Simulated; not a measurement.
## Gd (P6_3/mmc): converging λ and the resistivity

The structure is hexagonal, space group P6_3/mmc (No. 194). Conventional cell: a = 3.639 Å, b = 3.639 Å, c = 5.711 Å, α = 90.00°, β = 90.00°, γ = 120.00°. Nearest to Gd lie 12 Gd at 3.55 to 3.64 Å.

```
Gd
1.0
     3.63905    0.00000    0.00000
    -1.81953    3.15151    0.00000
     0.00000    0.00000    5.71104
Gd
2
Direct
  0.33333 0.66667 0.25000
  0.66667 0.33333 0.75000
```

- method: DFT PBE, scalar-relativistic, plane waves, norm-conserving pseudopotentials, 4f of the trivalent lanthanide in the core
- program: unnamed code
- settings of one run: cutoff 707.496 eV, 12×12×6 k-mesh, Methfessel-Paxton occupations, smearing width 0.2 eV, 12×12×8 scattering mesh, 3×3×2 q-mesh
- cost: 17 runs, 40 min in all on 4 threads of Arm Neoverse V2, shared host (the runs of this entry)
- notes: This run has no spin polarisation, although Gd can carry a moment. The program’s warnings: eigensolver not converged. The resistivity is not converged: the component that moves most changes by 36 % between the two finest meshes at 300 K. Spin-disorder or residual scattering, left out here, can add to the phonon part. At 800 K the mean free path from ρℓ/ρ falls to about 0.57 nm in the direction where it is shortest, a few atomic spacings, where real metals begin to saturate below the Boltzmann values. In the run quoted no mode is imaginary at the wavevectors of the 3×3×2 mesh; another run of the session found or stopped at an imaginary mode. Only scattering by harmonic phonons counts; impurities, grain boundaries and thermal expansion are left out.
- run: PBE, q 3×3×2, k 12×12×6, scattering 12×12×8 (k mesh 12×12×6)
- coupling constant λ: 0.907
- log mean phonon energy ħω_log: 7.59 meV
- states at the Fermi level: 1.83 states/eV/spin/cell
- resistivity at 300 K: 70.7, 70.7, 40.6 μΩ cm (xx, yy, zz)
- Drude plasma energy: 4, 4, 5.28 eV (xx, yy, zz)
- resistivity times mean free path: 12.5, 12.5, 6.39 × 10⁻¹⁶ Ω m² (xx, yy, zz)
- change between its two finest scattering meshes: λ 3 %, resistivity at 300 K 36 %
- time of that run: 7.3 min

Over the 8 runs that ended, ρ(300 K) of Gd (P6_3/mmc) spans 52.9 to 66.5 μΩ cm and λ 0.793 to 1.02; the run with Gaussian smearing of 0.4 eV lies farthest from the median resistivity of 61.6 (-14 %). The comparison with experiment below shows seven of the runs, the lowest and the highest resistivity among them.

[Logs are printed without paths, hosts, clocks, repeated set-up lines and the standing remarks that a program may print on its own settings, such as how far it seeks lower states.]

[Hosts, paths, dates, database ids (printed as entryN), source tags and the programs' standing remarks are cut or masked in the printed files.]
